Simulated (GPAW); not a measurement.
# O K-edge XANES of HgO (P3_121), part 2 of 3

Aim: the dependence of the O K near-edge features of HgO (P3_121) on volume.

GPAW 26.7.0; X-ray absorption from dipole matrix elements to empty bands, plane-wave PAW LDA.

So far. Step 2 (Ground state of the crystal): The mesh shows a gap of 1.23 eV, so the hole is first treated in a charged cell, without the excited electron.

**4. Spectrum with FCH, O atom 4**

The holes are 6.3 Å apart. In GPAW the data set carries the hole's charge, so charge=0 means a charged cell and charge=-1 a neutral one. The excited electron is left out and a uniform background balances the charge. After the field has converged, empty bands are computed with the density fixed and the dipole matrix elements are summed.

The absorber has 2 Hg at 2.06 Å (bent, 107°, site symmetry 2).

xas.py

```python
import numpy as np
from ase import Atoms
from ase.parallel import parprint, paropen
from gpaw import GPAW, PW, FermiDirac, Mixer, MixerDif, setup_paths
from gpaw.test import gen
setup_paths.insert(0, '.')
gen('O', name='fch1s', xcname='LDA', corehole=(1, 0, 1), write_xml=True)
from gpaw.mpi import world
world.barrier()

atoms = Atoms('Hg9O9',
    cell=[[5.42247939, 3.13066994, 0],
     [5.42247939, -3.13066994, 0],
     [0, 0, -8.83536763]],
    scaled_positions=[[0.25324257, 0.25324257, 0.16666667],
     [0.5865759, 0.5865759, 0.16666667],
     [0.91990923, 0.91990923, 0.16666667],
     [0.25324257, 0.49351487, 0.83333333],
     [0.5865759, 0.8268482, 0.83333333],
     [0.91990923, 0.16018153, 0.83333333],
     [0.16018153, 0.91990923, 0.5],
     [0.49351487, 0.25324257, 0.5],
     [0.8268482, 0.5865759, 0.5],
     [0.15313119, 0.15313119, 0.66666667],
     [0.48646452, 0.48646452, 0.66666667],
     [0.81979785, 0.81979785, 0.66666667],
     [0.15313119, 0.69373763, 0.33333333],
     [0.48646452, 0.02707096, 0.33333333],
     [0.81979785, 0.36040429, 0.33333333],
     [0.36040429, 0.81979785, 0],
     [0.69373763, 0.15313119, 0],
     [0.02707096, 0.48646452, 0]],
    pbc=True)
atoms.calc = calc = GPAW(legacy_gpaw=True, mode=PW(500), xc='LDA', setups={9: 'fch1s'},
    kpts={'size': (2, 2, 2), 'gamma': True}, occupations=FermiDirac(0.02),
    charge=0, mixer=Mixer(0.1, 5, 50), maxiter=150,
    convergence={'density': 0.0001}, txt='scf.txt')
energy = atoms.get_potential_energy() + calc.get_reference_energy()
ef = calc.get_fermi_level()
out = dict(energy=energy, fermi=ef, forces=atoms.get_forces().tolist())
parprint(f'all-electron energy {energy:.4f} eV, Fermi level {ef:.4f} eV')
ev = np.array([[calc.get_eigenvalues(k, s) for k in range(len(calc.get_ibz_k_points()))] for s in range(calc.get_number_of_spins())])
out['homo'], out['lumo'], out['counts'] = ev[ev < ef].max(), ev[ev > ef].min(), sorted(set((ev < ef).sum((0, 2)).tolist()))
out['filled'] = (ev[:, 0] < ef).sum(1).tolist()

from ase.units import Ha
from gpaw.xas import dipole_matrix_elements
nb = int(calc.get_number_of_electrons() / 2) + 181
top, nb = nb, nb + 8 + nb // 12
nscf = calc.fixed_density(kpts={'size': (3, 3, 2), 'gamma': True}, nbands=nb,
    convergence={'bands': top, 'eigenstates': 1e-5}, maxiter=60, txt='nscf.txt')
cell = atoms.cell.array
ops = [cell.T @ U.T @ np.linalg.inv(cell.T) for U in nscf.wfs.kd.symmetry.op_scc]
filled = [108]  # bands filled in the ground state, by spin
E = np.arange(-6, 34, 0.1)
fwhm = np.interp(E, [4, 25], [0.9, 3.5])
Y, X, zero, highest = 0, 0, 1e9, 1e9
for spin in range(nscf.get_number_of_spins()):
    wfs = nscf.wfs
    A = dipole_matrix_elements(wfs.setups[9])
    eps = np.zeros((wfs.kd.nibzkpts, nb))
    d = np.zeros((3, A.shape[1], wfs.kd.nibzkpts, nb), complex)
    for kpt in wfs.kpt_u:
        if kpt.s == spin and 9 in kpt.P_ani:
            eps[kpt.k] = kpt.eps_n * Ha
            d[:, :, kpt.k] = (kpt.weight * wfs.nspins / 2) ** 0.5 * np.inner(A, kpt.P_ani[9])
    world.sum(eps)
    world.sum(d)
    T = np.einsum('amkn,bmkn->abkn', d, d.conj()).real
    T = sum(np.einsum('ai,ijkn,bj->abkn', R, T, R) for R in ops) / len(ops)
    empty = np.ones_like(eps, bool) & (np.arange(nb) >= filled[spin])
    zero, highest = min(zero, eps[empty].min()), min(highest, eps[:, top - 1].min())
    lines = [(eps, T, empty)] if spin == 0 else lines + [(eps, T, empty)]
for eps, T, empty in lines:
    f = np.einsum('aakn->akn', T).reshape(3, -1)
    x = eps.ravel() - zero
    w = np.interp(x, E, fwhm) / 2.35482
    g = np.exp(-0.5 * ((E[:, None] - x) / w) ** 2) / (w * (2 * np.pi) ** 0.5)
    Y = Y + (f * empty.ravel()) @ g.T
    X = X + (f * ~empty.ravel()) @ g.T
out.update(E=E.round(2).tolist(), xas=Y.tolist(), xes=X.tolist(), zero=zero, valid=highest - zero, nk=len(eps), nb=nb)
for i in range(0, len(E), 10):
    parprint(f'{E[i]:7.2f}', *(f'{v:10.3e}' for v in Y[:, i]))
import json
with paropen('out.json', 'w') as f:
    json.dump(out, f)
```

Started as:

```bash
OMP_NUM_THREADS=1 mpirun -n 2 gpaw python xas.py
```

Numbers of over 12 decimals in the logs are rounded to 6 here.

Log:

```text
Input parameters:
  convergence: {density: 0.0001}
  kpts: {gamma: True,
         size: (2, 2, 2)}
  maxiter: 150
  mixer: {backend: pulay,
          beta: 0.1,
          method: separate,
          nmaxold: 5,
          weight: 50}
  mode: {ecut: 500.0,
         name: pw}
  occupations: {fixmagmom: False,
                name: fermi-dirac,
                width: 0.02}
  setups: {9: fch1s}

Initialize ...

[... PAW data sets ...]

Reference energy: -4813485.155604  # eV

Spin-paired calculation

[... convergence settings ...]
Symmetries present (total): 1
  [... symmetry matrices ...]

8 k-points: 2 x 2 x 2 Monkhorst-Pack grid + [1/4,1/4,1/4]
8 k-points in the irreducible part of the Brillouin zone
       k-points in crystal coordinates                weights
   0:     0.00000000    0.00000000    0.00000000          1/8
   1:     0.00000000    0.00000000    0.50000000          1/8
   2:     0.00000000    0.50000000    0.00000000          1/8
   3:     0.00000000    0.50000000    0.50000000          1/8
   4:     0.50000000    0.00000000    0.00000000          1/8
   5:     0.50000000    0.00000000    0.50000000          1/8
   6:     0.50000000    0.50000000    0.00000000          1/8
   7:     0.50000000    0.50000000    0.50000000          1/8

Wave functions: Plane wave expansion
  Cutoff energy: 500.000 eV
  Number of coefficients (min, max): 7592, 7689
  Pulay-stress correction: 0.000000 eV/Ang^3 (de/decut=0.000000)
  Using FFTW library
  Wavefunction extrapolation:
    Improved wavefunction reuse through dual PAW basis

Occupation numbers: Fermi-Dirac:
  width: 0.0200  # eV

Eigensolver
   Davidson(niter=2)

Densities:
  Coarse grid: 35*35*48 grid
  Fine grid: 70*70*96 grid
  Total Charge: 1.000000

Density mixing:
  Method: separate
  Backend: pulay
  Linear mixing parameter: 0.1
  old densities: 5
  Width of damping distribution: 1.1
  Damping of long wavelength oscillations: 50

[... Hamiltonian set-up ...]
Number of atoms: 18
Number of atomic orbitals: 144
Number of bands in calculation: 134
Number of valence electrons: 216
Bands to converge: occupied

... initialized

Initializing position-dependent things.

Density initialized from atomic densities
Creating initial wave functions:
  134 bands from LCAO basis set

                O

          O        O
           Hg       Hg       Hg
            O        O

               Og      Hg

        O        Hg       O
                    Hg
              Hg       Hg

Atomic positions and initial magnetic moments

Positions:
   0 Hg     2.746405    0.000000   -1.472561    ( 0.0000,  0.0000,  0.0000)
   1 Hg     6.361391    0.000000   -1.472561    ( 0.0000,  0.0000,  0.0000)
   2 Hg     9.976378    0.000000   -1.472561    ( 0.0000,  0.0000,  0.0000)
   3 Hg     4.049277   -0.752213   -7.362806    ( 0.0000,  0.0000,  0.0000)
   4 Hg     7.664263   -0.752213   -7.362806    ( 0.0000,  0.0000,  0.0000)
   5 Hg     5.856770    2.378457   -7.362806    ( 0.0000,  0.0000,  0.0000)
   6 Hg     5.856770   -2.378457   -4.417684    ( 0.0000,  0.0000,  0.0000)
[...]
15 O      6.399622   -1.438210    0.000000    ( 0.0000,  0.0000,  0.0000)
  16 O      4.592129    1.692460    0.000000    ( 0.0000,  0.0000,  0.0000)
  17 O      2.784636   -1.438210    0.000000    ( 0.0000,  0.0000,  0.0000)

Unit cell:
           periodic     x           y           z      points  spacing
  1. axis:    yes    5.422479    3.130670    0.000000    35     0.1549
  2. axis:    yes    5.422479   -3.130670    0.000000    35     0.1549
  3. axis:    yes    0.000000    0.000000   -8.835368    48     0.1841

  Lengths:   6.261340   6.261340   8.835368
  Angles:   90.000000  90.000000  60.000000

Effective grid spacing dv^(1/3) = 0.1721

iter:   1  -119.177045
iter:   2  -104.929399   -1.01  -1.13
iter:   3   -95.948901   -1.01  -1.24
iter:   4   -93.842659   -1.19  -1.41
iter:   5   -93.541919   -2.48  -1.60
iter:   6   -93.686517   -2.30  -1.79
iter:   7   -93.470490   -2.93  -2.34
iter:   8   -93.458857   -3.73  -2.58
iter:   9   -93.448656c  -3.83  -2.65
iter:  10   -93.447641c  -4.40  -2.87
iter:  11   -93.446292c  -4.35  -3.00
iter:  12   -93.445840c  -5.20  -3.28
iter:  13   -93.445646c  -5.52  -3.42
iter:  14   -93.445572c  -6.12  -3.70
iter:  15   -93.445556c  -6.79  -4.03c
iter:  16   -93.445548c  -6.78  -4.17c
iter:  17   -93.445546c  -7.48c -4.35c

Converged after 17 iterations.

Dipole moment: (13.663274, -0.000000, -0.196889) |e|*Ang

Energy contributions relative to reference atoms: (reference = -4813485.155604)

Kinetic:       +199.090152
Potential:     -177.693481
External:        +0.000000
XC:             -94.173484
Entropy (-ST):   -0.000000
Local:          -20.668733
SIC:             +0.000000
--------------------------
Free energy:    -93.445546
Extrapolated:   -93.445546

Showing only first 2 kpts
 Kpt  Band  Eigenvalues  Occupancy
  0   106      3.73301    2.00000
  0   107      3.74730    2.00000
  0   108      4.89353    0.00000
  0   109      6.83729    0.00000

  1   106      3.77472    2.00000
  1   107      3.83824    2.00000
  1   108      5.37230    0.00000
[...]
Fermi level: 4.32415

Gap: 1.055 eV
Transition (v -> c):
  (s=0, k=1, n=107, [0.00, 0.00, 0.50]) -> (s=0, k=0, n=108, [0.00, 0.00, 0.00])
Direct/indirect transitions are different
Direct gap: 1.146 eV
Transition at: (s=0, k=0, n=107, [0.00, 0.00, 0.00])

Forces in eV/Ang:
  0 Hg   -0.02600   -0.00000    0.00000
  1 Hg    0.02241   -0.00000    0.00000
  2 Hg    0.00851   -0.00000    0.00000
  3 Hg    0.19930   -0.05547   -0.29996
  4 Hg    0.07109    0.33183   -0.39024
  5 Hg   -0.82731   -0.76156   -1.43559
  6 Hg   -0.82730    0.76156    1.43559
[...]
15 O     0.27889    0.26092    0.28406
 16 O     0.31421    0.47642    0.25855
 17 O     0.09784    0.44809    0.23513
Scalar-relativistic atomic LDA calculation for O (Oxygen, Z=8)
Core hole in 1s state (1s occupation: 1.0)
300 radial gridpoints.
|------------------------------------------------|
|------------------------------------------------|
[... the atom generator's iteration count ...]

Energy contributions:
-------------------------
Kinetic:      +54.046737
XC:            -5.876031
Potential:   -102.458324
-------------------------
Total:        -54.287618

state      eigenvalue         ekin         rmax
-----------------------------------------------
1s^1.0 :   -21.731873    30.611423        0.127
2s^2.0 :    -1.594915     4.066245        0.801
2p^4.0 :    -1.067100     3.825706        0.682
-----------------------------------------------
(units: Bohr and Hartree)

Generating PAW setup
Kinetic energy of the core from tauc = 30.636371
Cutoffs:
rc(s)=1.300
rc(p)=1.130
rc(d)=1.170
rc(vbar)=1.300
rc(comp)=1.260
rc(nct)=1.300

Kinetic energy of the core states: 30.611423
Charge: 1.0
Core electrons: 1.0
Valence electrons: 6.0
Pseudo-core charge: 0.000198
Shape function alpha=6.299
Pseudo-electron charge 5.280306
state    eigenvalue         norm
--------------------------------
2s(2) :    -1.594915     1.065643
*s    :    -0.594915
2p(4) :    -1.067100     0.787205
*p    :    -0.067100
*d    :     0.000000
--------------------------------

Diagonalizing with gridspacing h=0.050

state   all-electron     PAW
-------------------------------
2s:      -1.594915    -1.596334
2p:      -1.067100    -1.073375
*d:                   -0.060686
*f:                   -0.013559
-------------------------------
all-electron energy -4813578.6012 eV, Fermi level 4.3241 eV
[...]
31.00  3.728e-05  4.113e-05  4.510e-05
  32.00  3.802e-05  4.011e-05  4.938e-05
  33.00  3.739e-05  3.881e-05  5.453e-05
```

Wall time 8.6 min (2 MPI ranks of Arm Neoverse V2, shared host); peak memory 0.83 GiB.

The O K spectrum, O atom 4, full core hole (charged cell) (energy from the lowest empty level; intensity scaled to a mean of 1 over the first 20 eV; polarised curves are means over the symmetry-equivalent atoms):

| E (eV) | isotropic | ε ⊥ c | ε ∥ c |
| --- | --- | --- | --- |
| -2.00 | 0.00 | 0.00 | 0.00 |
| -1.25 | 0.00 | 0.00 | 0.00 |
| -0.50 | 0.07 | 0.10 | 0.00 |
| 0.25 | 0.63 | 0.87 | 0.14 |
| 1.00 | 1.69 | 1.71 | 1.65 |
| 1.75 | 2.53 | 1.78 | 4.04 |
| 2.50 | 2.40 | 1.77 | 3.66 |
| 3.25 | 1.86 | 1.61 | 2.36 |
| 4.00 | 1.05 | 0.89 | 1.36 |
| 4.75 | 1.08 | 1.26 | 0.72 |
| 5.50 | 1.31 | 1.36 | 1.21 |
| 6.25 | 1.28 | 1.22 | 1.38 |
| 7.00 | 0.70 | 0.62 | 0.86 |
| 7.75 | 0.52 | 0.49 | 0.56 |
| 8.50 | 0.49 | 0.52 | 0.43 |
| 9.25 | 0.56 | 0.59 | 0.50 |
| 10.00 | 0.52 | 0.49 | 0.58 |
| 10.75 | 0.52 | 0.39 | 0.76 |
| 11.50 | 0.60 | 0.43 | 0.93 |
| 12.25 | 0.58 | 0.44 | 0.88 |
| 13.00 | 0.54 | 0.45 | 0.71 |
| 13.75 | 0.59 | 0.56 | 0.64 |
| 14.50 | 0.66 | 0.67 | 0.64 |
| 15.25 | 0.70 | 0.73 | 0.64 |
| 16.00 | 0.74 | 0.79 | 0.62 |
| 16.75 | 0.82 | 0.93 | 0.60 |
| 17.50 | 0.96 | 1.11 | 0.66 |
| 18.25 | 1.11 | 1.28 | 0.79 |
| 19.00 | 1.22 | 1.38 | 0.91 |
| 19.75 | 1.29 | 1.44 | 1.00 |
| 20.50 | 1.36 | 1.50 | 1.09 |
| 21.25 | 1.42 | 1.54 | 1.18 |
| 22.00 | 1.39 | 1.46 | 1.25 |
| 22.75 | 1.25 | 1.26 | 1.22 |
| 23.50 | 1.03 | 1.00 | 1.09 |
| 24.25 | 0.82 | 0.78 | 0.91 |
| 25.00 | 0.67 | 0.63 | 0.75 |
| 25.75 | 0.59 | 0.55 | 0.66 |
| 26.50 | 0.56 | 0.52 | 0.64 |
| 27.25 | 0.56 | 0.51 | 0.66 |
| 28.00 | 0.57 | 0.51 | 0.69 |
| 28.75 | 0.60 | 0.54 | 0.71 |
| 29.50 | 0.63 | 0.58 | 0.71 |
| 30.25 | 0.66 | 0.63 | 0.72 |
| 31.00 | 0.68 | 0.65 | 0.75 |
| 31.75 | 0.70 | 0.65 | 0.80 |

Main maxima below 24 eV (height): 2.1 eV (2.84), 4.5 eV (1.11), 5.9 eV (1.49), 9.4 eV (0.56), 11.8 eV (0.60) and 21.4 eV (1.42). A K edge sees empty p states on the absorber.

The hole costs E(hole) − E(ground) = 528.42 eV, and the lowest empty level of the hole cell on the spectrum's mesh lies at 4.89 eV, which puts the zero at 533.31 eV. One term is added: -8.83 eV, since the hole is spin-paired here and a spin-polarised one costs that much less in the free atom (computed apart). The photon energy is then 524.48 eV. The functional and the charged cell's background leave an error in such absolute values: in the free atom LDA prices this hole 4.1 eV below PBE (computed apart), and PBE is itself good to a few eV.

**5. Reference energy of the supercell**

The cell and mesh change for the next run, so it gets a reference energy of its own.

The cell differs from the one that the last finished run ended in (a 6.261 → 6.068 Å, b 6.261 → 6.068 Å, c 8.835 → 8.562 Å).

scf.py

```python
import numpy as np
from ase import Atoms
from ase.parallel import parprint, paropen
from gpaw import GPAW, PW, FermiDirac, Mixer, MixerDif, setup_paths
from gpaw.test import gen
setup_paths.insert(0, '.')
gen('O', name='nch1s', xcname='LDA', corehole=(1, 0, 0), write_xml=True)
from gpaw.mpi import world
world.barrier()

atoms = Atoms('Hg9O9',
    cell=[[5.25466509, 3.0337823, 0],
     [5.25466509, -3.0337823, 0],
     [0, 0, -8.56193163]],
    scaled_positions=[[0.25324257, 0.25324257, 0.16666667],
     [0.5865759, 0.5865759, 0.16666667],
     [0.91990923, 0.91990923, 0.16666667],
     [0.25324257, 0.49351487, 0.83333333],
     [0.5865759, 0.8268482, 0.83333333],
     [0.91990923, 0.16018153, 0.83333333],
     [0.16018153, 0.91990923, 0.5],
     [0.49351487, 0.25324257, 0.5],
     [0.8268482, 0.5865759, 0.5],
     [0.15313119, 0.15313119, 0.66666667],
     [0.48646452, 0.48646452, 0.66666667],
     [0.81979785, 0.81979785, 0.66666667],
     [0.15313119, 0.69373763, 0.33333333],
     [0.48646452, 0.02707096, 0.33333333],
     [0.81979785, 0.36040429, 0.33333333],
     [0.36040429, 0.81979785, 0],
     [0.69373763, 0.15313119, 0],
     [0.02707096, 0.48646452, 0]],
    pbc=True)
atoms.calc = calc = GPAW(legacy_gpaw=True, mode=PW(500), xc='LDA', setups={9: 'nch1s'},
    kpts={'size': (3, 3, 2), 'gamma': True}, occupations=FermiDirac(0.02),
    charge=0, mixer=Mixer(0.1, 5, 50), maxiter=150,
    convergence={'density': 0.0001}, txt='scf.txt')
energy = atoms.get_potential_energy() + calc.get_reference_energy()
ef = calc.get_fermi_level()
out = dict(energy=energy, fermi=ef, forces=atoms.get_forces().tolist())
parprint(f'all-electron energy {energy:.4f} eV, Fermi level {ef:.4f} eV')
ev = np.array([[calc.get_eigenvalues(k, s) for k in range(len(calc.get_ibz_k_points()))] for s in range(calc.get_number_of_spins())])
out['homo'], out['lumo'], out['counts'] = ev[ev < ef].max(), ev[ev > ef].min(), sorted(set((ev < ef).sum((0, 2)).tolist()))
out['filled'] = (ev[:, 0] < ef).sum(1).tolist()
import json
with paropen('out.json', 'w') as f:
    json.dump(out, f)
```

Started as:

```bash
OMP_NUM_THREADS=1 mpirun -n 2 gpaw python scf.py
```

Log:

```text
Input parameters:
  convergence: {density: 0.0001}
  kpts: {gamma: True,
         size: (3, 3, 2)}
  maxiter: 150
  mixer: {backend: pulay,
          beta: 0.1,
          method: separate,
          nmaxold: 5,
          weight: 50}
  mode: {ecut: 500.0,
         name: pw}
  occupations: {fixmagmom: False,
                name: fermi-dirac,
                width: 0.02}
  setups: {9: nch1s}

Initialize ...

[...]
2s(2) :    -0.872866     1.079797
*s    :     0.127134
2p(4) :    -0.337925     0.876472
*p    :     0.662075
*d    :     0.000000
--------------------------------

Diagonalizing with gridspacing h=0.050

state   all-electron     PAW
-------------------------------
2s:      -0.872866    -0.873954
2p:      -0.337925    -0.341740
*d:                    0.050276
*f:                    0.077289
-------------------------------
all-electron energy -4814107.2512 eV, Fermi level 5.6698 eV
[key lines of the parts left out:]
Converged after 13 iterations.
Dipole moment: (13.330605, -0.000001, 0.000023) |e|*Ang
Free energy:    -71.428853
Fermi level: 5.66980
```

The job ended after 1.8 min (2 MPI ranks; peak memory 0.46 GiB).

Reference energy: -4814107.251 eV with the cores included.

**6. Spectrum with FCH, O atom 4**

Shorter bonds are expected to push antibonding states and scattering resonances up, and longer ones down; the cell is scaled to test that.

Changed against the first core-hole run: volume scale from 1 to 0.91; the field's mesh follows (2×2×2 to 3×3×2).

xas.py, as its differences from that of step 4:

```diff
@@ -11,5 +11,5 @@
 atoms = Atoms('Hg9O9',
-    cell=[[5.42247939, 3.13066994, 0],
-     [5.42247939, -3.13066994, 0],
-     [0, 0, -8.83536763]],
+    cell=[[5.25466509, 3.0337823, 0],
+     [5.25466509, -3.0337823, 0],
+     [0, 0, -8.56193163]],
     scaled_positions=[[0.25324257, 0.25324257, 0.16666667],
@@ -34,3 +34,3 @@
 atoms.calc = calc = GPAW(legacy_gpaw=True, mode=PW(500), xc='LDA', setups={9: 'fch1s'},
-    kpts={'size': (2, 2, 2), 'gamma': True}, occupations=FermiDirac(0.02),
+    kpts={'size': (3, 3, 2), 'gamma': True}, occupations=FermiDirac(0.02),
     charge=0, mixer=Mixer(0.1, 5, 50), maxiter=150,
@@ -47,3 +47,3 @@
 from gpaw.xas import dipole_matrix_elements
-nb = int(calc.get_number_of_electrons() / 2) + 181
+nb = int(calc.get_number_of_electrons() / 2) + 165
 top, nb = nb, nb + 8 + nb // 12
```

Started as:

```bash
OMP_NUM_THREADS=1 mpirun -n 2 gpaw python xas.py
```

Log:

```text
Input parameters:
  convergence: {density: 0.0001}
  kpts: {gamma: True,
         size: (3, 3, 2)}
  maxiter: 150
  mixer: {backend: pulay,
          beta: 0.1,
          method: separate,
          nmaxold: 5,
          weight: 50}
  mode: {ecut: 500.0,
         name: pw}
  occupations: {fixmagmom: False,
                name: fermi-dirac,
                width: 0.02}
  setups: {9: fch1s}

Initialize ...

[...]
*p    :    -0.067100
*d    :     0.000000
--------------------------------

Diagonalizing with gridspacing h=0.050

state   all-electron     PAW
-------------------------------
2s:      -1.594915    -1.596334
2p:      -1.067100    -1.073375
*d:                   -0.060686
*f:                   -0.013559
-------------------------------
all-electron energy -4813579.7755 eV, Fermi level 5.5970 eV
[...]
32.00  3.721e-05  4.135e-05  4.465e-05
  33.00  3.781e-05  4.081e-05  4.786e-05
[key lines of the parts left out:]
Converged after 17 iterations.
Dipole moment: (13.006674, -0.000000, -0.212815) |e|*Ang
Free energy:    -94.619889
Fermi level: 5.59701
```

It took 6.9 min on 2 MPI ranks; peak memory 0.76 GiB; 14 min of CPU time.

| E (eV) | first run | this run |
| --- | --- | --- |
| -2.0 | 0.00 | 0.00 |
| -1.0 | 0.00 | 0.00 |
| 0.0 | 0.38 | 0.40 |
| 1.0 | 1.69 | 1.68 |
| 2.0 | 2.83 | 2.66 |
| 3.0 | 2.06 | 2.28 |
| 4.0 | 1.05 | 1.41 |
| 5.0 | 1.04 | 1.12 |
| 6.0 | 1.46 | 1.51 |
| 7.0 | 0.70 | 0.70 |
| 8.0 | 0.49 | 0.47 |
| 9.0 | 0.54 | 0.51 |
| 10.0 | 0.52 | 0.51 |
| 11.0 | 0.54 | 0.48 |
| 12.0 | 0.60 | 0.56 |
| 13.0 | 0.54 | 0.52 |
| 14.0 | 0.61 | 0.57 |
| 15.0 | 0.69 | 0.65 |
| 16.0 | 0.74 | 0.68 |
| 17.0 | 0.86 | 0.77 |
| 18.0 | 1.07 | 0.95 |
| 19.0 | 1.22 | 1.17 |
| 20.0 | 1.31 | 1.30 |
| 21.0 | 1.41 | 1.38 |
| 22.0 | 1.39 | 1.42 |
| 23.0 | 1.18 | 1.32 |
| 24.0 | 0.89 | 1.09 |
| 25.0 | 0.67 | 0.84 |
| 26.0 | 0.57 | 0.66 |
| 27.0 | 0.56 | 0.58 |
| 28.0 | 0.57 | 0.56 |
| 29.0 | 0.61 | 0.58 |
| 30.0 | 0.65 | 0.62 |
| 31.0 | 0.68 | 0.65 |
| 32.0 | 0.71 | 0.68 |

Against the first run the r.m.s. difference is 9 %. The highest intensity below 16 eV goes from 2.1 eV (2.84) to 2.2 eV (2.73).

The photon energy of the zero moves by +0.58 eV.

[end of part 2 of 3]

[Banner, clock and machine lines of the logs are left out without a mark of their own.]

[Logs are printed without paths, hosts, clocks, repeated set-up lines and the standing remarks that a program may print on its own settings, such as how far it seeks lower states.]

[Hosts, paths, dates, database ids (printed as entryN), source tags and the programs' standing remarks are cut or masked in the printed files.]

[Lists of maxima count a maximum above −3 eV only where it reaches 4 % of the highest in the window and stands out from its surroundings by 2 % of it (1.5 % where it reaches 55 %); shoulders and weaker maxima are passed over, and of the rest the first, up to two pre-edge ones and the few strongest are named.]
